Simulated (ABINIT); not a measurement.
# PbI2 (P-3m1): G0W0 with ABINIT, start to end

Aim: the G0W0 gap of PbI2 (P-3m1) on PBE, step by step.

Calculated with ABINIT 10.8.3; PBE and many-body steps on it, plane waves.

This is a report of a sequence of runs, with most program output left out.

## (1) Set-up

The structure is trigonal, space group P-3m1 (No. 164). Conventional cell: a = 4.555 Å, b = 4.555 Å, c = 6.977 Å, α = 90.00°, β = 90.00°, γ = 120.00°. Nearest to Pb lie 6 I at 3.21 Å. Nearest to I lie 3 Pb at 3.21 Å. Farther neighbours and most contacts between anions are not listed.

As a file:

```cif
data_structure
_symmetry_space_group_name_H-M 'P-3m1'
_symmetry_Int_Tables_number 164
_cell_length_a 4.5550
_cell_length_b 4.5550
_cell_length_c 6.9770
_cell_angle_alpha 90.000
_cell_angle_beta 90.000
_cell_angle_gamma 120.000
_cell_volume 125.36
loop_
_atom_site_label
_atom_site_type_symbol
_atom_site_symmetry_multiplicity
_atom_site_Wyckoff_symbol
_atom_site_fract_x
_atom_site_fract_y
_atom_site_fract_z
_atom_site_occupancy
Pb1 Pb 1 a 0.00000 0.00000 0.00000 1
I1 I 2 d 0.33333 0.66667 0.26500 1
```

The cell and positions come from the Crystallography Open Database and are kept as given unless a step says otherwise. Spin-orbit coupling is left out unless a step names it.

## (2) Ground state

This step: ABINIT 10.8.3; DFT, PBE, plane waves, norm-conserving pseudopotentials.

The ground-state density comes first.

The input, run.abi:

```
acell 3*1.0 Angstrom
rprim 
  4.554999999978 0.000000000005 0.000000000000
  -2.277499999993 3.944745714217 0.000000000000
  0.000000000000 0.000000000000 6.977000000000
ntypat 2
znucl 82 53
natom 3
typat 1 2 2
xred 
  0.000000000000 0.000000000000 0.000000000000
  0.333333333333 0.666666666667 0.265000000000
  0.666666666667 0.333333333333 0.735000000000
pp_dirpath "pseudos"
pseudos "Pb.upf, I.upf"
ecut 34
ngkpt 3 3 4
nshiftk 1
shiftk 0 0 0
kptopt 1
chksymbreak 0
nband 41
occopt 1
tolvrs 1e-08
nstep 60
prtwf 0
optforces 0
optstress 0
indata_prefix "in"
outdata_prefix "out"
tmpdata_prefix "tmp"
```

Command:

```console
$ OMP_NUM_THREADS=1 mpirun -n 4 abinit run.abi > log
```

Elapsed: 80 s, on 4 MPI ranks of Intel Xeon Platinum 8259CL at 2.50GHz (Skylake/Cascade Lake), shared host; peak memory 0.52 GiB.

This step gave:

- total energy: -22718.8735 eV
- gap: 2.234 eV
- k of the valence top: 0, 0, 0.5
- k of the conduction bottom: 0, 0, 0.5
- least direct gap: 2.234 eV

The gap is direct, at (0.000, 0.000, 0.500).

## (3) Bands along the symmetry lines

Levels along a band path, at the cheap level, show where the edges lie and whether the meshes to come will hold them.

The input, run.abi:

```
acell 3*1.0 Angstrom
rprim 
  4.554999999978 0.000000000005 0.000000000000
  -2.277499999993 3.944745714217 0.000000000000
  0.000000000000 0.000000000000 6.977000000000
ntypat 2
znucl 82 53
natom 3
typat 1 2 2
xred 
  0.000000000000 0.000000000000 0.000000000000
  0.333333333333 0.666666666667 0.265000000000
  0.666666666667 0.333333333333 0.735000000000
pp_dirpath "pseudos"
pseudos "Pb.upf, I.upf"
ecut 34
iscf -2
irdden 1
kptopt 0
nkpt 39
kpt 
  0.00000000 0.00000000 0.00000000
  0.12500000 0.00000000 0.00000000
  0.25000000 0.00000000 0.00000000
  0.37500000 0.00000000 0.00000000
  0.50000000 0.00000000 0.00000000
  0.45833333 0.08333333 0.00000000
  0.41666666 0.16666666 0.00000000
  0.37500000 0.25000000 0.00000000
  0.33333333 0.33333333 0.00000000
  0.25000000 0.25000000 0.00000000
  0.16666666 0.16666666 0.00000000
  0.08333333 0.08333333 0.00000000
  0.00000000 0.00000000 0.00000000
  0.00000000 0.00000000 0.12500000
  0.00000000 0.00000000 0.25000000
  0.00000000 0.00000000 0.37500000
  0.00000000 0.00000000 0.50000000
  0.12500000 0.00000000 0.50000000
  0.25000000 0.00000000 0.50000000
  0.37500000 0.00000000 0.50000000
  0.50000000 0.00000000 0.50000000
  0.45833333 0.08333333 0.50000000
  0.41666666 0.16666666 0.50000000
  0.37500000 0.25000000 0.50000000
  0.33333333 0.33333333 0.50000000
  0.25000000 0.25000000 0.50000000
  0.16666666 0.16666666 0.50000000
  0.08333333 0.08333333 0.50000000
  0.00000000 0.00000000 0.50000000
  0.50000000 0.00000000 0.50000000
  0.50000000 0.00000000 0.37500000
  0.50000000 0.00000000 0.25000000
  0.50000000 0.00000000 0.12500000
  0.50000000 -0.00000000 0.00000000
  0.33333333 0.33333333 0.50000000
  0.33333333 0.33333333 0.37500000
  0.33333333 0.33333333 0.25000000
  0.33333333 0.33333333 0.12500000
  0.33333333 0.33333333 0.00000000
istwfk *1
nband 43
nbdbuf 2
tolwfr 1e-08
nstep 40
prtwf 0
prtvol 0
indata_prefix "in"
outdata_prefix "out"
tmpdata_prefix "tmp"
```

Wall time 1.8 min (4 MPI ranks); peak memory 0.54 GiB; 7.4 min of CPU time.

This step gave:

* gap: 2.234 eV
* k of the valence top: 0, 0, 0.5
* k of the conduction bottom: 0, 0, 0.5
* least direct gap: 2.234 eV

The gap is 2.234 eV, as in the run before at this level.

Electronic bands along the path, in eV, zero at the top of the highest filled band:

```
    point  band 33  band 34  band 35  band 36  band 37  band 38  band 39  band 40
        Γ    -1.02    -0.93    -0.93    -0.71     2.48     3.38     3.38     6.42
  halfway    -1.71    -0.76    -0.72    -0.23     2.85     3.65     3.76     5.90
        M    -2.08    -1.56    -0.77    -0.38     2.89     3.72     4.76     5.13
  halfway    -2.29    -1.50    -1.29    -0.50     3.61     3.98     4.70     5.60
        K    -2.31    -1.61    -1.61    -0.69     4.32     4.32     4.60     6.47
  halfway    -1.37    -1.30    -0.73    -0.27     3.35     3.54     3.87     6.19
        Γ    -1.02    -0.93    -0.93    -0.71     2.48     3.38     3.38     6.42
  halfway    -1.11    -0.82    -0.82    -0.27     2.36     3.29     3.29     6.56
        A    -1.15    -0.75    -0.75     0.00     2.23     3.20     3.20     6.47
  halfway    -1.54    -1.34    -0.97    -0.44     3.17     3.79     4.03     6.12
        L    -1.73    -1.34    -1.14    -0.66     3.25     3.77     4.17     5.86
  halfway    -2.19    -0.92    -0.84    -0.38     3.39     3.71     3.99     6.40
        H    -2.66    -0.77    -0.77    -0.08     3.39     3.39     4.19     7.10
  halfway    -1.76    -1.18    -1.07    -0.21     3.20     3.90     4.07     6.21
        A    -1.15    -0.75    -0.75     0.00     2.23     3.20     3.20     6.47
jump to L    -1.73    -1.34    -1.14    -0.66     3.25     3.77     4.17     5.86
  halfway    -1.99    -1.12    -0.94    -0.73     3.12     3.94     4.19     5.47
        M    -2.08    -1.56    -0.77    -0.38     2.89     3.72     4.76     5.13
jump to H    -2.66    -0.77    -0.77    -0.08     3.39     3.39     4.19     7.10
  halfway    -2.50    -1.15    -1.15    -0.37     3.84     3.84     4.40     6.70
        K    -2.31    -1.61    -1.61    -0.69     4.32     4.32     4.60     6.47
```

## (4) Empty states on the mesh, 3×3×2 mesh, 142 bands

The sums over transitions need many empty states on a uniform mesh; this step solves for them.

The input, run.abi:

```
acell 3*1.0 Angstrom
rprim 
  4.554999999978 0.000000000005 0.000000000000
  -2.277499999993 3.944745714217 0.000000000000
  0.000000000000 0.000000000000 6.977000000000
ntypat 2
znucl 82 53
natom 3
typat 1 2 2
xred 
  0.000000000000 0.000000000000 0.000000000000
  0.333333333333 0.666666666667 0.265000000000
  0.666666666667 0.333333333333 0.735000000000
pp_dirpath "pseudos"
pseudos "Pb.upf, I.upf"
ecut 34
ngkpt 3 3 2
nshiftk 1
shiftk 0 0 0
kptopt 1
chksymbreak 0
iscf -2
irdden 1
istwfk *1
nband 142
nbdbuf 12
tolwfr 1e-09
nstep 60
prtvol 0
indata_prefix "in"
outdata_prefix "out"
tmpdata_prefix "tmp"
```

Elapsed: 2.3 min, on 4 MPI ranks; peak memory 0.47 GiB.

This step gave:

```yaml
gap: 2.234 eV
k_of_the_valence_top: 0, 0, 0.5
k_of_the_conduction_bottom: 0, 0, 0.5
least_direct_gap: 2.234 eV
k_points_computed: 6
lowest_point_of_the_top_converged_band_above_the_valence_top: 39.77 eV
```

On this mesh the gap is 2.234 eV.

## (5) Screening, 3×3×2 mesh, 130 bands, screening to 108.8 eV

The RPA dielectric matrix is built and inverted for each q.

This step: RPA screening on PBE, plane waves, norm-conserving pseudopotentials.

Edit run.abi of step 4 so:

```diff
@@ -21,10 +21,11 @@
 chksymbreak 0
-iscf -2
-irdden 1
 istwfk *1
-nband 142
-nbdbuf 12
-tolwfr 1e-09
-nstep 60
-prtvol 0
+occopt 1
+irdwfk 1
+optdriver 3
+nband 130
+ecuteps 4
+inclvkb 2
+awtr 1
+symchi 1
 indata_prefix "in"
```

The job ended after 97 s (4 MPI ranks; peak memory 1.4 GiB).

This step gave:

```
ε∞ with local fields, on this mesh, along the program's q direction : 6.084
the same without local fields                                       : 7.542
plasma frequency                                                    : 28.14 eV
plane waves in the screening matrix                                 : 311
```

Local fields lower ε∞ by 19 %. On a Γ-centred mesh this coarse the value itself is usually too large, while a short band sum pulls it down.

## (6) Self-energy, 3×3×2 mesh, 130 bands, screening to 108.8 eV

The self-energy is evaluated for the states that the input lists, and the levels follow from it, in one-shot runs by the linearised quasiparticle equation.

This step: G0W0 on PBE, plane waves, norm-conserving pseudopotentials.

Edit run.abi of step 5 so:

```diff
@@ -24,8 +24,17 @@
 irdwfk 1
-optdriver 3
+optdriver 4
 nband 130
+gwcalctyp 0
+ecutsigx 34
+symsigma 1
+nkptgw 2
+kptgw 
+  0.0000000000 0.0000000000 0.5000000000
+  0.0000000000 0.0000000000 0.0000000000
+bdgw 
+  34 39
+  34 39
 ecuteps 4
-inclvkb 2
-awtr 1
-symchi 1
+irdscr 1
+ppmodel 1
 indata_prefix "in"
```

Run time: 21 s. Hardware: 4 MPI ranks; peak memory 1.2 GiB.

Numbers from this step:

| Property | Result |
| --- | --- |
| G0W0 gap on the points computed | 2.996 eV |
| starting gap on the mesh | 2.234 eV |
| k of the valence top | 0, 0, 0.5 |
| k of the conduction bottom | 0, 0, 0.5 |
| Z at the valence top | 0.805 |
| Z at the conduction bottom | 0.827 |
| least direct G0W0 gap on the computed points | 2.996 eV |

The gap on the mesh goes from 2.23 eV to 3.00 eV, a correction of +0.76 eV.

Limits: finite bands, cutoff and mesh; no spin-orbit coupling; coarse k mesh. v1 is the top filled band, c1 the lowest empty one. The levels before and after the correction (eV, zero at the valence-band top of each column):

```
           conduction bottom  valence top
Kohn-Sham               2.23         0.00
     G0W0               3.00         0.00
```

```
                     level  energy (eV)
Kohn-Sham  (0 0 0.5) v3-v2       -0.752
Kohn-Sham     (0 0 0.5) v1        0.000
Kohn-Sham     (0 0 0.5) c1        2.234
Kohn-Sham  (0 0 0.5) c2-c3        3.197
     G0W0  (0 0 0.5) v3-v2       -0.943
     G0W0     (0 0 0.5) v1        0.000
     G0W0     (0 0 0.5) c1        2.996
     G0W0  (0 0 0.5) c2-c3        4.133
```

## (7) Where the time went

Times are wall times on 4 MPI ranks of Intel Xeon Platinum 8259CL at 2.50GHz (Skylake/Cascade Lake), shared host, good to a factor of about two.

```
                          step     time  share  memory (GiB)
                  ground state     80 s   18 %          0.52
bands along the symmetry lines  1.8 min   25 %          0.54
      empty states on the mesh  2.3 min   31 %          0.47
                     screening     97 s   22 %           1.4
                   self-energy     21 s    5 %           1.2
```

## (8) Summary of results

* PBE gap: 2.23 eV, direct
* G0W0 gap on the mesh: 3.00 eV
* GW settings: 3×3×2 mesh, 130 bands, screening to 108.8 eV, Godby-Needs plasmon pole
* known limits: not at the basis limit; no spin-orbit coupling; coarse k mesh

What this shows: G0W0 moves the gap on the mesh from 2.23 eV to 3.00 eV (+0.76 eV), with Z of 0.81 and 0.83 at the edges. Local fields lower the RPA ε∞ on this mesh from 7.54 to 6.08; a Γ-centred mesh this coarse tends to raise both, most where the direct gap is narrow, while a short band sum lowers them. Only 2 of the mesh's irreducible points were corrected, so a valley elsewhere could overtake. Bands and cutoff are finite, so the gap is not at the basis limit. The miss can reach some tenths of an eV and take either sign; the mesh is an error of its own. In the G0W0 run levels were corrected at 2 k points alone, so a gap called «on the mesh» is the least over those, and an edge elsewhere would be missed. The 3×3×2 mesh is coarse for this cell, which bears on the long-range parts of exchange and screening. Where an edge is built on 6p states of lead, bismuth or thallium, scalar-relativistic gaps usually stand too wide, by a few tenths to over one eV. The many-body steps are scalar-relativistic: spin-orbit coupling is not in them.

[Paths, hosts, dates, memory and timing lines, banners, echoed tables and standing remarks are left out of the program output.]

[Logs are printed without paths, hosts, clocks, repeated set-up lines and the standing remarks that a program may print on its own settings, such as how far it seeks lower states.]

[Runs of the session that timed out or met a known fault of the program may be left out.]

[Hosts, paths, dates, database ids (printed as entryN), source tags and the programs' standing remarks are cut or masked in the printed files.]

[G0W0 gaps are taken among the corrected bands and points alone; a level outside them can change the order at an edge.]

[Where the unnamed code stands beside ABINIT at settings called matched, ABINIT's density can come from a denser mesh and the files from another edition; pairs whose starting gaps differed by over 0.03 eV were left out, so agreement reads better than it is.]
